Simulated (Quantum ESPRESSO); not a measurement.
# GaAs under biaxial strain, [110] free, part 3 of 3

How do the gap, the valleys and the masses of GaAs change in a film strained to its substrate, grown along [110]?

Quantum ESPRESSO 7.5; DFT PBE, spin-orbit coupling, plane waves, PseudoDojo fully relativistic norm-conserving pseudopotentials, table fr-pbe-0.4-standard.

So far, gap (eV): step 4 (band edges, strain +0 %) 0.408; step 8 (strain 0.005) 0.334; step 10 (strain -0.01) 0.462; step 12 (strain 0.01) 0.254; step 14 (strain -0.02) 0.497.

## (17) Cell, strain +2 %

A run of this session that gave no result, listed at the end.

This step: DFT PBE, spin-orbit coupling, plane waves, PseudoDojo fully relativistic norm-conserving pseudopotentials, table fr-pbe-0.4-standard (Quantum ESPRESSO 7.5).

The input, relax.in:

```
&control
   calculation = 'relax'
   prefix = 'x'
   outdir = './tmp'
   pseudo_dir = './pseudo'
   tprnfor = .true.
   tstress = .true.
   forc_conv_thr = 1.5d-04
   etot_conv_thr = 1.0d-06
   nstep = 40
/
&system
   ibrav = 0
   nat = 2
   ntyp = 2
   ecutwfc = 84.0
   occupations = 'smearing'
   smearing = 'gaussian'
   degauss = 0.001
   noncolin = .true.
   lspinorb = .true.
/
&electrons
   conv_thr = 1.0d-10
   mixing_beta = 0.7
   electron_maxstep = 100
/
&ions
/
ATOMIC_SPECIES
 Ga     69.7230  Ga.upf
 As     74.9216  As.upf
CELL_PARAMETERS angstrom
    -0.044460101    2.838926899    2.883387000
     2.838926899   -0.044460101    2.883387000
     2.794466798    2.794466798    0.000000000
ATOMIC_POSITIONS crystal
 Ga     0.000000000   0.000000000   0.000000000
 As     0.750000000   0.750000000   0.750000000
K_POINTS automatic
 8 8 8 0 0 0
```

On the command line:

```console
OMP_NUM_THREADS=1 mpirun -n 4 pw.x -nk 4 -in relax.in > relax.out
```

The program printed:

```text
[banner, memory and clock lines left out]
Program PWSCF v.7.5

     Message from routine setup:
     using ibrav=0 with symmetry is DISCOURAGED, use correct ibrav instead

     G-vector sticks info

     bravais-lattice index     =            0
     lattice parameter (alat)  =       7.6471  a.u.
     unit-cell volume          =     313.5678 (a.u.)^3
     number of atoms/cell      =            2
     number of atomic types    =            2
     number of electrons       =        28.00
     number of Kohn-Sham states=           36
     kinetic-energy cutoff     =      84.0000  Ry
     charge density cutoff     =     336.0000  Ry
     scf convergence threshold =      1.0E-10
     mixing beta               =       0.7000
     number of iterations used =            8  plain     mixing
     energy convergence thresh.=      1.0E-06
     force convergence thresh. =      1.5E-04
     Exchange-correlation= PBE
                           (   1   4   3   4   0   0   0)
     nstep                     =           40

     Non magnetic calculation with spin-orbit

     celldm(1)=   7.647067  celldm(2)=   0.000000  celldm(3)=   0.000000
     celldm(4)=   0.000000  celldm(5)=   0.000000  celldm(6)=   0.000000

     crystal axes: (cart. coord. in units of alat)
               a(1) = (  -0.010987   0.701549   0.712536 )
               a(2) = (   0.701549  -0.010987   0.712536 )
               a(3) = (   0.690562   0.690562   0.000000 )

     reciprocal axes: (cart. coord. in units 2 pi/alat)
               b(1) = ( -0.701719  0.701719  0.701719 )
               b(2) = (  0.701719 -0.701719  0.701719 )
               b(3) = (  0.724047  0.724047 -0.701719 )

     PseudoPot. # 1 for Ga read from file:
     ./pseudo/Ga.upf
     Pseudo is Norm-conserving + core correction, Zval = 13.0
     Using radial grid of 1926 points, 10 beta functions with:
                l(1) =   0
                l(2) =   0
                l(3) =   1
[...]
PseudoPot. # 2 for As read from file:
     ./pseudo/As.upf
     Pseudo is Norm-conserving + core correction, Zval = 15.0
     Using radial grid of 1358 points, 10 beta functions with:
[...]
l(9) =   2
               l(10) =   2

     atomic species   valence    mass     pseudopotential
     Ga               13.00    69.72300     Ga( 1.00)
     As               15.00    74.92160     As( 1.00)

      4 Sym. Ops. (no inversion) found

   Cartesian axes

     site n.     atom                  positions (alat units)
         1        Ga     tau(   1) = (   0.0000000   0.0000000   0.0000000  )
         2        As     tau(   2) = (   1.0358437   1.0358437   1.0688043  )

     number of k points=    95  Gaussian smearing, width (Ry)=  0.0010
[...]
k = 0.0000 0.0000 0.3509 (  4078 PWs)   bands (ev):

[...]
k = 0.0877-0.0877 0.4386 (  4078 PWs)   bands (ev):

[...]
k =-0.3509 0.3509 0.0000 (  4047 PWs)   bands (ev):

[...]
k = 0.0000-0.0000 0.5263 (  4084 PWs)   bands (ev):

[...]
k =-0.1810-0.1810 0.7017 (  4093 PWs)   bands (ev):

[...]
k =-0.0905-0.0905 0.6140 (  4082 PWs)   bands (ev):

[...]
k =-0.6140 0.6140-0.0877 (  4090 PWs)   bands (ev):

[...]
k =-0.7045 0.5235 0.0000 (  4093 PWs)   bands (ev):

[...]
k =-0.5263 0.5263-0.0000 (  4085 PWs)   bands (ev):

[...]
16.2784  16.3012  16.3970  16.4056

          k = 0.0000 0.0000-0.7017 (  4078 PWs)   bands (ev):

[...]
-6.1207  -6.1207  -6.1074  -6.1074  -1.7783  -1.7783   1.6676   1.6676
     5.7217   5.7217   6.0879   6.0879   9.8316   9.8316  10.3560  10.3560
    18.2738  18.2738  18.4146  18.4146

     the Fermi energy is     8.6665 ev

!    total energy              =    -365.05564940 Ry
     estimated scf accuracy    <          2.7E-12 Ry
     smearing contrib. (-TS)   =      -0.00000000 Ry
     internal energy E=F+TS    =    -365.05564940 Ry

     The total energy is F=E-TS. E is the sum of the following terms:
     one-electron contribution =    -194.98062990 Ry
     hartree contribution      =     115.82560178 Ry
     xc contribution           =     -89.38222860 Ry
     ewald contribution        =    -196.51839269 Ry

     convergence has been achieved in   5 iterations

     Forces acting on atoms (cartesian axes, Ry/au):

     atom    1 type  1   force =    -0.00000000    0.00000000   -0.00000068
     atom    2 type  2   force =     0.00000000   -0.00000000    0.00000068

     Total force =     0.000001     Total SCF correction =     0.000003
     SCF correction compared to forces is large: reduce conv_thr to get better values

     Computing stress (Cartesian axis) and pressure

          total   stress  (Ry/bohr**3)                   (kbar)     P=       14.19
[...]
0.00011393   0.00011900  -0.00000000           16.76       17.51       -0.00
  -0.00000000  -0.00000000   0.00005146           -0.00       -0.00        7.57

     Energy error            =      9.9E-06 Ry
     Gradient error          =      6.8E-07 Ry/Bohr

     number of scf cycles    =   4
     number of bfgs steps    =   3

     energy             old  =    -365.0556394768 Ry
     energy             new  =    -365.0556494039 Ry

     CASE: energy            _new < energy            _old

     small trust_radius: resetting bfgs history

     new trust radius        =       0.0000006813 bohr
     new conv_thr            =            1.0E-12 Ry

ATOMIC_POSITIONS (crystal)
Ga               0.0020954308        0.0020954308       -0.0020954308
As               0.7479045692        0.7479045692        0.7520954308

     Writing config-only to output data dir ./tmp/x.save/ :
     XML data file
     NEW-OLD atomic charge density approx. for the potential

     per-process dynamical memory:   172.9 Mb

     Self-consistent Calculation

     iteration #  1     ecut=    84.00 Ry     beta= 0.70
     Davidson diagonalization with overlap
```

It took 6.7 min on 4 MPI ranks of Arm Neoverse V2, shared host; peak memory 0.13 GiB.

The run was cut off at the time limit before the relaxation met all its tests.

## (18) Cell, strain -3 %

A run of this session that gave no result, listed at the end.

The cell differs from the one that the last finished run ended in (a 4.046 → 3.929 Å, b 4.046 → 3.929 Å, c 3.951 → 4.080 Å, α 60.8 → 58.7°, β 60.8 → 58.7°, γ 60.5 → 59.1°).

relax.in: that of step 17 with these lines changed.

```diff
@@ -33,5 +33,5 @@
 CELL_PARAMETERS angstrom
-    -0.044460101    2.838926899    2.883387000
-     2.838926899   -0.044460101    2.883387000
-     2.794466798    2.794466798    0.000000000
+     0.071448634    2.813493134    2.742044500
+     2.813493134    0.071448634    2.742044500
+     2.884941767    2.884941768    0.000000000
 ATOMIC_POSITIONS crystal
```

The program printed:

```text
[banner, memory and clock lines left out]
Program PWSCF v.7.5

     Message from routine setup:
     using ibrav=0 with symmetry is DISCOURAGED, use correct ibrav instead

     G-vector sticks info

     bravais-lattice index     =            0
     lattice parameter (alat)  =       7.4254  a.u.
     unit-cell volume          =     292.7606 (a.u.)^3
     number of atoms/cell      =            2
     number of atomic types    =            2
     number of electrons       =        28.00
     number of Kohn-Sham states=           36
     kinetic-energy cutoff     =      84.0000  Ry
     charge density cutoff     =     336.0000  Ry
     scf convergence threshold =      1.0E-10
     mixing beta               =       0.7000
     number of iterations used =            8  plain     mixing
     energy convergence thresh.=      1.0E-06
     force convergence thresh. =      1.5E-04
     Exchange-correlation= PBE
                           (   1   4   3   4   0   0   0)
     nstep                     =           40

     Non magnetic calculation with spin-orbit

     celldm(1)=   7.425363  celldm(2)=   0.000000  celldm(3)=   0.000000
     celldm(4)=   0.000000  celldm(5)=   0.000000  celldm(6)=   0.000000

     crystal axes: (cart. coord. in units of alat)
               a(1) = (   0.018183   0.716023   0.697840 )
               a(2) = (   0.716023   0.018183   0.697840 )
               a(3) = (   0.734207   0.734207   0.000000 )

     reciprocal axes: (cart. coord. in units 2 pi/alat)
               b(1) = ( -0.716497  0.716497  0.716497 )
               b(2) = (  0.716497 -0.716497  0.716497 )
               b(3) = (  0.681007  0.681007 -0.716497 )

     PseudoPot. # 1 for Ga read from file:
     ./pseudo/Ga.upf
     Pseudo is Norm-conserving + core correction, Zval = 13.0
     Using radial grid of 1926 points, 10 beta functions with:
                l(1) =   0
                l(2) =   0
                l(3) =   1
[...]
PseudoPot. # 2 for As read from file:
     ./pseudo/As.upf
     Pseudo is Norm-conserving + core correction, Zval = 15.0
     Using radial grid of 1358 points, 10 beta functions with:
[...]
l(9) =   2
               l(10) =   2

     atomic species   valence    mass     pseudopotential
     Ga               13.00    69.72300     Ga( 1.00)
     As               15.00    74.92160     As( 1.00)

      4 Sym. Ops. (no inversion) found

   Cartesian axes

     site n.     atom                  positions (alat units)
         1        Ga     tau(   1) = (   0.0000000   0.0000000   0.0000000  )
         2        As     tau(   2) = (   1.1013098   1.1013098   1.0467596  )

     number of k points=    95  Gaussian smearing, width (Ry)=  0.0010
[...]
k =-0.0851-0.0851 0.6269 (  3826 PWs)   bands (ev):

[...]
k =-0.6269 0.6269-0.0896 (  3812 PWs)   bands (ev):

[...]
k =-0.7121 0.5418 0.0000 (  3815 PWs)   bands (ev):

[...]
k =-0.5374 0.5374 0.0000 (  3824 PWs)   bands (ev):

[...]
17.3877  17.4008  17.6382  17.6387

          k = 0.0000 0.0000-0.7165 (  3790 PWs)   bands (ev):

[...]
-5.2576  -5.2576  -5.2348  -5.2348  -0.8857  -0.8857   2.5001   2.5001
     6.1668   6.1668   6.7800   6.7800  10.3577  10.3577  11.2110  11.2110
    19.7504  19.7504  20.0424  20.0424

     the Fermi energy is     9.9839 ev

!    total energy              =    -365.04903838 Ry
[...]
smearing contrib. (-TS)   =      -0.00000000 Ry
     internal energy E=F+TS    =    -365.04903838 Ry

     The total energy is F=E-TS. E is the sum of the following terms:
     one-electron contribution =    -187.48905024 Ry
     hartree contribution      =     112.99399913 Ry
     xc contribution           =     -89.44958164 Ry
     ewald contribution        =    -201.10440564 Ry

     convergence has been achieved in   5 iterations

     Forces acting on atoms (cartesian axes, Ry/au):

     atom    1 type  1   force =    -0.00000000    0.00000000   -0.00184359
     atom    2 type  2   force =     0.00000000   -0.00000000    0.00184359

     Total force =     0.002607     Total SCF correction =     0.000012

     Computing stress (Cartesian axis) and pressure

          total   stress  (Ry/bohr**3)                   (kbar)     P=       68.31
[...]
-0.00020242   0.00043554   0.00000000          -29.78       64.07        0.00
  -0.00000000   0.00000000   0.00052208           -0.00        0.00       76.80

     Energy error            =      2.7E-04 Ry
     Gradient error          =      1.8E-03 Ry/Bohr

     number of scf cycles    =   3
     number of bfgs steps    =   2

     energy             old  =    -365.0487697716 Ry
     energy             new  =    -365.0490383796 Ry

     CASE: energy            _new < energy            _old

     new trust radius        =       0.0042882974 bohr
     new conv_thr            =            1.2E-11 Ry

ATOMIC_POSITIONS (crystal)
Ga              -0.0042987369       -0.0042987369        0.0042987369
As               0.7542987369        0.7542987369        0.7457012631

     Writing config-only to output data dir ./tmp/x.save/ :
     XML data file
     NEW-OLD atomic charge density approx. for the potential

     per-process dynamical memory:   164.9 Mb

     Self-consistent Calculation

[...]
Threshold (ethr) on eigenvalues was too large:
     Diagonalizing with lowered threshold

[...]
ethr =  1.59E-09,  avg # of iterations =  4.4

     total energy              =    -365.04904624 Ry
     estimated scf accuracy    <       0.00000040 Ry

     iteration #  2     ecut=    84.00 Ry     beta= 0.70
     Davidson diagonalization with overlap
     ethr =  1.42E-09,  avg # of iterations =  1.2

     total energy              =    -365.04904627 Ry
     estimated scf accuracy    <       0.00000002 Ry

     iteration #  3     ecut=    84.00 Ry     beta= 0.70
     Davidson diagonalization with overlap
```

Wall time 5.9 min (4 MPI ranks); peak memory 0.13 GiB.

The run was cut off at the time limit before the relaxation met all its tests.

## (19) Cell, strain +3 %

A run of this session that gave no result, listed at the end.

The cell differs from the one that the last finished run ended in (a 4.046 → 4.068 Å, b 4.046 → 4.068 Å, c 3.951 → 3.916 Å, α 60.8 → 61.2°, β 60.8 → 61.2°, γ 60.5 → 60.8°).

relax.in: that of step 18 with these lines changed.

```diff
@@ -33,5 +33,5 @@
 CELL_PARAMETERS angstrom
-     0.071448634    2.813493134    2.742044500
-     2.813493134    0.071448634    2.742044500
-     2.884941767    2.884941768    0.000000000
+    -0.071448634    2.840206866    2.911655500
+     2.840206866   -0.071448634    2.911655500
+     2.768758232    2.768758232    0.000000000
 ATOMIC_POSITIONS crystal
```

The program printed:

```text
[banner, memory and clock lines left out]
Program PWSCF v.7.5

     Message from routine setup:
     using ibrav=0 with symmetry is DISCOURAGED, use correct ibrav instead

     G-vector sticks info

     bravais-lattice index     =            0
     lattice parameter (alat)  =       7.6876  a.u.
     unit-cell volume          =     316.8047 (a.u.)^3
     number of atoms/cell      =            2
     number of atomic types    =            2
     number of electrons       =        28.00
     number of Kohn-Sham states=           36
     kinetic-energy cutoff     =      84.0000  Ry
     charge density cutoff     =     336.0000  Ry
     scf convergence threshold =      1.0E-10
     mixing beta               =       0.7000
     number of iterations used =            8  plain     mixing
     energy convergence thresh.=      1.0E-06
     force convergence thresh. =      1.5E-04
     Exchange-correlation= PBE
                           (   1   4   3   4   0   0   0)
     nstep                     =           40

     Non magnetic calculation with spin-orbit

     celldm(1)=   7.687637  celldm(2)=   0.000000  celldm(3)=   0.000000
     celldm(4)=   0.000000  celldm(5)=   0.000000  celldm(6)=   0.000000

     crystal axes: (cart. coord. in units of alat)
               a(1) = (  -0.017563   0.698162   0.715725 )
               a(2) = (   0.698162  -0.017563   0.715725 )
               a(3) = (   0.680599   0.680599   0.000000 )

     reciprocal axes: (cart. coord. in units 2 pi/alat)
               b(1) = ( -0.698593  0.698593  0.698593 )
               b(2) = (  0.698593 -0.698593  0.698593 )
               b(3) = (  0.734647  0.734647 -0.698593 )

     PseudoPot. # 1 for Ga read from file:
     ./pseudo/Ga.upf
     Pseudo is Norm-conserving + core correction, Zval = 13.0
     Using radial grid of 1926 points, 10 beta functions with:
                l(1) =   0
                l(2) =   0
                l(3) =   1
[...]
PseudoPot. # 2 for As read from file:
     ./pseudo/As.upf
     Pseudo is Norm-conserving + core correction, Zval = 15.0
     Using radial grid of 1358 points, 10 beta functions with:
[...]
l(9) =   2
               l(10) =   2

     atomic species   valence    mass     pseudopotential
     Ga               13.00    69.72300     Ga( 1.00)
     As               15.00    74.92160     As( 1.00)

      4 Sym. Ops. (no inversion) found

   Cartesian axes

     site n.     atom                  positions (alat units)
         1        Ga     tau(   1) = (   0.0000000   0.0000000   0.0000000  )
         2        As     tau(   2) = (   1.0208979   1.0208979   1.0735871  )

     number of k points=    95  Gaussian smearing, width (Ry)=  0.0010
[...]
k =-0.0918-0.0918 0.6113 (  4125 PWs)   bands (ev):

[...]
k =-0.6113 0.6113-0.0873 (  4127 PWs)   bands (ev):

[...]
k =-0.7031 0.5194-0.0000 (  4130 PWs)   bands (ev):

[...]
k =-0.5239 0.5239 0.0000 (  4116 PWs)   bands (ev):

[...]
16.1497  16.1792  16.2894  16.2941

          k = 0.0000 0.0000-0.6986 (  4134 PWs)   bands (ev):

[...]
-6.2481  -6.2481  -6.2342  -6.2342  -1.9256  -1.9256   1.5414   1.5414
     5.5882   5.5882   6.1006   6.1006   9.6766   9.6766  10.3617  10.3617
    18.0662  18.0662  18.1757  18.1757

     the Fermi energy is     8.4970 ev

!    total energy              =    -365.05464661 Ry
[...]
smearing contrib. (-TS)   =      -0.00000012 Ry
     internal energy E=F+TS    =    -365.05464649 Ry

     The total energy is F=E-TS. E is the sum of the following terms:
     one-electron contribution =    -196.16991939 Ry
     hartree contribution      =     116.28834694 Ry
     xc contribution           =     -89.37284594 Ry
     ewald contribution        =    -195.80022810 Ry

     convergence has been achieved in   5 iterations

     Forces acting on atoms (cartesian axes, Ry/au):

     atom    1 type  1   force =     0.00000000   -0.00000000    0.00839919
     atom    2 type  2   force =    -0.00000000    0.00000000   -0.00839919

     Total force =     0.011878     Total SCF correction =     0.000036

     Computing stress (Cartesian axis) and pressure

          total   stress  (Ry/bohr**3)                   (kbar)     P=        9.19
   0.00009862   0.00021727   0.00000000           14.51       31.96        0.00
   0.00021727   0.00009862   0.00000000           31.96       14.51        0.00
   0.00000000   0.00000000  -0.00000992            0.00        0.00       -1.46

     Energy error            =      2.7E-04 Ry
     Gradient error          =      8.4E-03 Ry/Bohr

     number of scf cycles    =   2
     number of bfgs steps    =   1

     energy             old  =    -365.0543738121 Ry
     energy             new  =    -365.0546466079 Ry

     CASE: energy            _new < energy            _old

     new trust radius        =       0.0141324193 bohr
     new conv_thr            =            5.6E-11 Ry

ATOMIC_POSITIONS (crystal)
Ga               0.0024517392        0.0024517392       -0.0024517392
As               0.7475482608        0.7475482608        0.7524517392

     Writing config-only to output data dir ./tmp/x.save/ :
     XML data file
     NEW-OLD atomic charge density approx. for the potential

     per-process dynamical memory:   174.5 Mb

     Self-consistent Calculation

[...]
Threshold (ethr) on eigenvalues was too large:
     Diagonalizing with lowered threshold

[...]
ethr =  9.67E-10,  avg # of iterations =  2.0

     total energy              =    -365.05481414 Ry
     estimated scf accuracy    <       0.00000001 Ry

     iteration #  4     ecut=    84.00 Ry     beta= 0.70
     Davidson diagonalization with overlap
     ethr =  4.59E-11,  avg # of iterations =  2.3

     total energy              =    -365.05481415 Ry
     estimated scf accuracy    <          1.8E-09 Ry

     iteration #  5     ecut=    84.00 Ry     beta= 0.70
     Davidson diagonalization with overlap
```

It took 5.2 min on 4 MPI ranks; peak memory 0.13 GiB.

The run was cut off at the time limit before the relaxation met all its tests.

## (20) Summary of results

- strain -2 %: gap 0.497 eV, electron conductivity mass 0.0384 mₑ
- strain -1 %: gap 0.462 eV, electron conductivity mass 0.0336 mₑ
- strain -0.5 %: gap 0.437 eV, electron conductivity mass 0.031 mₑ
- strain +0 %: gap 0.408 eV, electron conductivity mass 0.0282 mₑ
- strain +0.5 %: gap 0.334 eV, electron conductivity mass 0.0253 mₑ
- strain +1 %: gap 0.254 eV, electron conductivity mass 0.022 mₑ

**Reading.** Under compression the gap changes by +44 meV for each per cent of compression (line through 4 points, worst residual 5 meV). Under tension the gap changes by -155 meV for each per cent of tension (line through 3 points, worst residual 2 meV). At small strain the free axis responds with -0.64 times the imposed strain. The strain splits the valence top: the next level lies 75 meV below it at -1 % and 90 meV below it at +1 %. The structure type is kept, and no dislocations or phase changes relieve the strain. Valleys keep the names that they have in the unstrained crystal. Masses in the series are curvatures where the edge is a single band and thermal averages where it is degenerate or crowded, so they are not all alike in kind. Semilocal functionals usually give gaps that are too small, and light masses that are too light along with them. Principal masses come from a fit over all directions and scatter against single directions by up to about 15 % where the bands are not parabolic.

[Launcher and loader lines and one remark on files are left out of these logs.]

[Logs are printed without paths, hosts, clocks, repeated set-up lines and the standing remarks that a program may print on its own settings, such as how far it seeks lower states.]

[Hosts, paths, dates, database ids (printed as entryN), source tags and the programs' standing remarks are cut or masked in the printed files.]
